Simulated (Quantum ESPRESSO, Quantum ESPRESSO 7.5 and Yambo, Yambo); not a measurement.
## MgF2 (Sellaite): G0W0 with Yambo, start to end

How does a plane-wave GW calculation on MgF2 (Sellaite) run from the first input to the gap?

Program: Quantum ESPRESSO 7.5 and Yambo 5.3.0. Level of theory: PBE and many-body steps on it, plane waves. Results are calculated unless marked as measured.

Report form: the programs' logs are mostly left out.

**1. Set-up**

The structure is tetragonal, space group P4_2/mnm (No. 136). Conventional cell: a = 4.625 Å, b = 4.625 Å, c = 3.052 Å, α = 90.00°, β = 90.00°, γ = 90.00°. Nearest to Mg lie 6 F at 1.98 to 2.00 Å. F has 3 Mg at 1.98 to 2.00 Å nearest. Farther neighbours and most contacts between anions are not listed.

The cell and positions come from the Crystallography Open Database and are kept as given unless a step says otherwise.

**2. Ground state**

This step: Quantum ESPRESSO 7.5; DFT, PBE, plane waves, norm-conserving pseudopotentials.

The ground-state density comes first.

Input file pw.in:

```
&control
  calculation = 'scf'
  prefix = 'x'
  outdir = 'o'
  pseudo_dir = 'pseudo'
/
&system
  ibrav = 0
  nat = 6
  ntyp = 2
  ecutwfc = 76.0
  nbnd = 31
  force_symmorphic = .true.
/
&electrons
  conv_thr = 1e-10
  electron_maxstep = 80
  mixing_beta = 0.5
/
ATOMIC_SPECIES
  Mg 24.305 Mg.upf
  F 18.998 F.upf
CELL_PARAMETERS angstrom
  4.6250000000 0.0000000000 0.0000000000
  0.0000000000 4.6250000000 0.0000000000
  0.0000000000 0.0000000000 3.0520000000
ATOMIC_POSITIONS crystal
  Mg 0.0000000000 0.0000000000 0.0000000000
  Mg 0.5000000000 0.5000000000 0.5000000000
  F 0.3030000000 0.3030000000 0.0000000000
  F 0.1970000000 0.8030000000 0.5000000000
  F 0.6970000000 0.6970000000 0.0000000000
  F 0.8030000000 0.1970000000 0.5000000000
K_POINTS automatic
  4 4 6 0 0 0
```

On the command line:

```sh
$ OMP_NUM_THREADS=1 mpirun -n 4 pw.x -nk 4 -in pw.in > pw.out
```

Run time: 18 s. Hardware: 4 MPI ranks of Arm Neoverse V1, shared host; peak memory 0.36 GiB.

This step gave:

```yaml
total_energy: -5927.9396 eV
gap: 7.151 eV
k_of_the_valence_top: 0, 0, 0
k_of_the_conduction_bottom: 0, 0, 0
least_direct_gap: 7.151 eV
```

The gap is direct, at Γ.

**3. Bands along the symmetry lines**

The cheap functional maps the bands first; the places of the edges decide which points the dearer methods must see.

Input file pw.in:

```
&control
  calculation = 'bands'
  prefix = 'x'
  outdir = 'o'
  pseudo_dir = 'pseudo'
/
&system
  ibrav = 0
  nat = 6
  ntyp = 2
  ecutwfc = 76.0
  nbnd = 30
  force_symmorphic = .true.
/
&electrons
  conv_thr = 1e-9
  electron_maxstep = 80
  diago_full_acc = .true.
  diago_thr_init = 5e-6
/
ATOMIC_SPECIES
  Mg 24.305 Mg.upf
  F 18.998 F.upf
CELL_PARAMETERS angstrom
  4.6250000000 0.0000000000 0.0000000000
  0.0000000000 4.6250000000 0.0000000000
  0.0000000000 0.0000000000 3.0520000000
ATOMIC_POSITIONS crystal
  Mg 0.0000000000 0.0000000000 0.0000000000
  Mg 0.5000000000 0.5000000000 0.5000000000
  F 0.3030000000 0.3030000000 0.0000000000
  F 0.1970000000 0.8030000000 0.5000000000
  F 0.6970000000 0.6970000000 0.0000000000
  F 0.8030000000 0.1970000000 0.5000000000
K_POINTS crystal
  75
  0.00000000 0.00000000 0.00000000 1
  0.00000000 0.06250000 0.00000000 1
  0.00000000 0.12500000 0.00000000 1
  0.00000000 0.18750000 0.00000000 1
  0.00000000 0.25000000 0.00000000 1
  0.00000000 0.31250000 0.00000000 1
  0.00000000 0.37500000 0.00000000 1
  0.00000000 0.43750000 0.00000000 1
  0.00000000 0.50000000 0.00000000 1
  0.06250000 0.50000000 0.00000000 1
  0.12500000 0.50000000 0.00000000 1
  0.18750000 0.50000000 0.00000000 1
  0.25000000 0.50000000 0.00000000 1
  0.31250000 0.50000000 0.00000000 1
  0.37500000 0.50000000 0.00000000 1
  0.43750000 0.50000000 0.00000000 1
  0.50000000 0.50000000 0.00000000 1
  0.43750000 0.43750000 0.00000000 1
  0.37500000 0.37500000 0.00000000 1
  0.31250000 0.31250000 0.00000000 1
  0.25000000 0.25000000 0.00000000 1
  0.18750000 0.18750000 0.00000000 1
  0.12500000 0.12500000 0.00000000 1
  0.06250000 0.06250000 0.00000000 1
  0.00000000 0.00000000 0.00000000 1
  0.00000000 0.00000000 0.06250000 1
  0.00000000 0.00000000 0.12500000 1
  0.00000000 0.00000000 0.18750000 1
  0.00000000 0.00000000 0.25000000 1
  0.00000000 0.00000000 0.31250000 1
  0.00000000 0.00000000 0.37500000 1
  0.00000000 0.00000000 0.43750000 1
  0.00000000 0.00000000 0.50000000 1
  0.00000000 0.06250000 0.50000000 1
  0.00000000 0.12500000 0.50000000 1
  0.00000000 0.18750000 0.50000000 1
  0.00000000 0.25000000 0.50000000 1
  0.00000000 0.31250000 0.50000000 1
  0.00000000 0.37500000 0.50000000 1
  0.00000000 0.43750000 0.50000000 1
  0.00000000 0.50000000 0.50000000 1
  0.06250000 0.50000000 0.50000000 1
  0.12500000 0.50000000 0.50000000 1
  0.18750000 0.50000000 0.50000000 1
  0.25000000 0.50000000 0.50000000 1
  0.31250000 0.50000000 0.50000000 1
  0.37500000 0.50000000 0.50000000 1
  0.43750000 0.50000000 0.50000000 1
  0.50000000 0.50000000 0.50000000 1
  0.43750000 0.43750000 0.50000000 1
  0.37500000 0.37500000 0.50000000 1
  0.31250000 0.31250000 0.50000000 1
  0.25000000 0.25000000 0.50000000 1
  0.18750000 0.18750000 0.50000000 1
  0.12500000 0.12500000 0.50000000 1
  0.06250000 0.06250000 0.50000000 1
  0.00000000 0.00000000 0.50000000 1
  0.00000000 0.50000000 0.00000000 1
  0.00000000 0.50000000 0.06250000 1
  0.00000000 0.50000000 0.12500000 1
  0.00000000 0.50000000 0.18750000 1
  0.00000000 0.50000000 0.25000000 1
  0.00000000 0.50000000 0.31250000 1
  0.00000000 0.50000000 0.37500000 1
  0.00000000 0.50000000 0.43750000 1
  0.00000000 0.50000000 0.50000000 1
  0.50000000 0.50000000 0.00000000 1
  0.50000000 0.50000000 0.06250000 1
  0.50000000 0.50000000 0.12500000 1
  0.50000000 0.50000000 0.18750000 1
  0.50000000 0.50000000 0.25000000 1
  0.50000000 0.50000000 0.31250000 1
  0.50000000 0.50000000 0.37500000 1
  0.50000000 0.50000000 0.43750000 1
  0.50000000 0.50000000 0.50000000 1
```

Elapsed: 11 s, on 4 MPI ranks; peak memory 0.27 GiB.

This step gave:

| Quantity | Value |
| --- | --- |
| gap | 7.151 eV |
| k of the valence top | 0, 0, 0 |
| k of the conduction bottom | 0, 0, 0 |
| least direct gap | 7.151 eV |

The gap is 7.151 eV, as in the run before at this level.

The electronic bands at the labelled points (eV, zero at the top of the highest filled band):

| point | band 21 | band 22 | band 23 | band 24 | band 25 | band 26 | band 27 | band 28 |
| --- | --- | --- | --- | --- | --- | --- | --- | --- |
| Γ | -0.74 | -0.33 | -0.33 | 0.00 | 7.15 | 12.31 | 12.31 | 13.82 |
| halfway | -0.82 | -0.81 | -0.37 | -0.14 | 7.89 | 11.31 | 12.70 | 13.96 |
| X | -0.98 | -0.98 | -0.38 | -0.38 | 9.55 | 9.55 | 13.56 | 13.56 |
| halfway | -1.07 | -1.07 | -0.51 | -0.51 | 10.04 | 10.04 | 12.75 | 12.75 |
| M | -0.95 | -0.95 | -0.77 | -0.77 | 11.25 | 11.25 | 11.34 | 11.34 |
| halfway | -1.06 | -0.89 | -0.49 | -0.27 | 8.53 | 11.69 | 11.76 | 13.78 |
| Γ | -0.74 | -0.33 | -0.33 | 0.00 | 7.15 | 12.31 | 12.31 | 13.82 |
| halfway | -1.61 | -0.52 | -0.52 | -0.30 | 8.78 | 13.54 | 13.54 | 14.10 |
| Z | -1.14 | -1.14 | -0.85 | -0.85 | 11.88 | 11.88 | 15.01 | 15.01 |
| halfway | -0.94 | -0.94 | -0.76 | -0.76 | 12.17 | 12.17 | 14.51 | 14.51 |
| R | -0.73 | -0.73 | -0.66 | -0.66 | 12.79 | 12.79 | 13.49 | 13.49 |
| halfway | -0.71 | -0.71 | -0.57 | -0.57 | 12.95 | 12.95 | 13.52 | 13.52 |
| A | -0.60 | -0.60 | -0.48 | -0.48 | 13.36 | 13.36 | 13.38 | 13.38 |
| halfway | -0.87 | -0.76 | -0.70 | -0.69 | 12.36 | 12.45 | 14.29 | 14.54 |
| Z | -1.14 | -1.14 | -0.85 | -0.85 | 11.88 | 11.88 | 15.01 | 15.01 |
| jump to X | -0.98 | -0.98 | -0.38 | -0.38 | 9.55 | 9.55 | 13.56 | 13.56 |
| halfway | -0.92 | -0.92 | -0.47 | -0.47 | 10.71 | 10.71 | 14.62 | 14.62 |
| R | -0.73 | -0.73 | -0.66 | -0.66 | 12.79 | 12.79 | 13.49 | 13.49 |
| jump to M | -0.95 | -0.95 | -0.77 | -0.77 | 11.25 | 11.25 | 11.34 | 11.34 |
| halfway | -0.69 | -0.69 | -0.63 | -0.63 | 12.15 | 12.15 | 12.21 | 12.21 |
| A | -0.60 | -0.60 | -0.48 | -0.48 | 13.36 | 13.36 | 13.38 | 13.38 |

**4. Empty states on the mesh, 4×4×4 mesh, 296 bands**

The sums over transitions need many empty states on a uniform mesh; this step solves for them.

Input file pw.in:

```
&control
  calculation = 'nscf'
  prefix = 'x'
  outdir = 'o'
  pseudo_dir = 'pseudo'
/
&system
  ibrav = 0
  nat = 6
  ntyp = 2
  ecutwfc = 76.0
  nbnd = 296
  force_symmorphic = .true.
/
&electrons
  conv_thr = 1e-9
  electron_maxstep = 80
  diago_full_acc = .true.
  diago_thr_init = 5e-6
/
ATOMIC_SPECIES
  Mg 24.305 Mg.upf
  F 18.998 F.upf
CELL_PARAMETERS angstrom
  4.6250000000 0.0000000000 0.0000000000
  0.0000000000 4.6250000000 0.0000000000
  0.0000000000 0.0000000000 3.0520000000
ATOMIC_POSITIONS crystal
  Mg 0.0000000000 0.0000000000 0.0000000000
  Mg 0.5000000000 0.5000000000 0.5000000000
  F 0.3030000000 0.3030000000 0.0000000000
  F 0.1970000000 0.8030000000 0.5000000000
  F 0.6970000000 0.6970000000 0.0000000000
  F 0.8030000000 0.1970000000 0.5000000000
K_POINTS automatic
  4 4 4 0 0 0
```

The job ended after 1.7 min (4 MPI ranks; peak memory 0.72 GiB).

This step gave:

```yaml
gap: 7.151 eV
k_of_the_valence_top: 0, 0, 0
k_of_the_conduction_bottom: 0, 0, 0
least_direct_gap: 7.151 eV
k_points_computed: 21
lowest_point_of_the_top_converged_band_above_the_valence_top: 143.5006 eV
```

On this mesh the gap is 7.151 eV.

**5. Conversion and set-up**

This step: Yambo 5.3.0; conversion and set-up on PBE, plane waves, norm-conserving pseudopotentials.

The states are converted to the many-body program's format and the q mesh is built.

On the command line:

```sh
$ (cd o/x.save; p2y > p2y.log; mv SAVE ../..); yambo > setup.log
```

**6. Screening and self-energy, 4×4×4 mesh, 296 bands, screening to 204.1 eV**

G0W0 replaces the xc potential by the self-energy, built once from these orbitals. Only a window of levels is corrected, while the sums run over the empty bands that the input names.

This step: G0W0 on PBE, plane waves, norm-conserving pseudopotentials.

Input file gw3.in:

```
HF_and_locXC
gw0
dyson
ppa
em1d
rim_cut
RandQpts= 1000000
RandGvec= 1 RL
EXXRLvcs= 76 Ry
VXCRLvcs= 304 Ry
Chimod= "HARTREE"
% BndsRnXp
 1 | 296 |
%
NGsBlkXp= 15 Ry
% LongDrXp
 1 | 1 | 1 |
%
% GbndRnge
 1 | 296 |
%
DysSolver= "n"
ExtendOut
PPAPntXp= 27.21138 eV
% QPkrange
 1 | 1 | 23 | 26 |
%
```

On the command line:

```sh
$ OMP_NUM_THREADS=1 mpirun -n 4 yambo -F gw3.in -J gw3 -C gw3 > gw3.log
```

This step gave:

```yaml
g0w0_gap_on_the_points_computed: 11.21 eV
starting_gap_on_the_mesh: 7.151 eV
k_of_the_valence_top: 0, 0, 0
k_of_the_conduction_bottom: 0, 0, 0
least_direct_g0w0_gap_on_the_computed_points: 11.21 eV
z_at_the_valence_top: 0.8292
z_at_the_conduction_bottom: 0.8967
```

The gap on the mesh goes from 7.15 eV to 11.21 eV, a correction of +4.06 eV.

Limits: finite bands, cutoff and mesh; coarse k mesh. v1 is the top filled band, c1 the lowest empty one. The levels before and after the correction (eV, zero at the valence-band top of each column):

|  | conduction bottom | valence top |
| --- | --- | --- |
| Kohn-Sham | 7.15 | 0.00 |
| G0W0 | 11.21 | 0.00 |

|  | level | energy (eV) |
| --- | --- | --- |
| Kohn-Sham | Γ v2 | -0.328 |
| Kohn-Sham | Γ v1 | 0.000 |
| Kohn-Sham | Γ c1 | 7.151 |
| Kohn-Sham | Γ c2 | 12.305 |
| G0W0 | Γ v2 | -0.311 |
| G0W0 | Γ v1 | 0.000 |
| G0W0 | Γ c1 | 11.212 |
| G0W0 | Γ c2 | 16.697 |

**7. Where the time went**

Times are wall times on the hardware named with each run, good to a factor of about two.

| step | time | memory (GiB) |
| --- | --- | --- |
| ground state | 18 s | 0.36 |
| bands along the symmetry lines | 11 s | 0.27 |
| empty states on the mesh | 1.7 min | 0.72 |

**8. Results**

| Property | Result |
| --- | --- |
| PBE gap | 7.15 eV, direct |
| G0W0 gap on the mesh | 11.21 eV |
| GW settings | 4×4×4 mesh, 296 bands, screening to 204.1 eV, Godby-Needs plasmon pole |
| known limits | not at the basis limit; coarse k mesh |

In words: G0W0 moves the gap on the mesh from 7.15 eV to 11.21 eV (+4.06 eV), with Z of 0.83 and 0.90 at the edges. Only 1 of the mesh's irreducible points was corrected, so a valley elsewhere could overtake. The dearest step here is «screening and self-energy». Bands and cutoff are finite, so the gap is not at the basis limit. The miss can reach some tenths of an eV and take either sign; the mesh is an error of its own. In the G0W0 run levels were corrected at 1 k point alone, so a gap called «on the mesh» is the least over those, and an edge elsewhere would be missed. The 4×4×4 mesh is coarse for this cell, which bears on the long-range parts of exchange and screening.

[Paths, hosts, dates, memory and timing lines, banners, echoed tables and standing remarks are left out of the program output.]

[Logs are printed without paths, hosts, clocks, repeated set-up lines and the standing remarks that a program may print on its own settings, such as how far it seeks lower states.]

[Runs of the session that timed out or met a known fault of the program may be left out.]

[Hosts, paths, dates, database ids (printed as entryN), source tags and the programs' standing remarks are cut or masked in the printed files.]
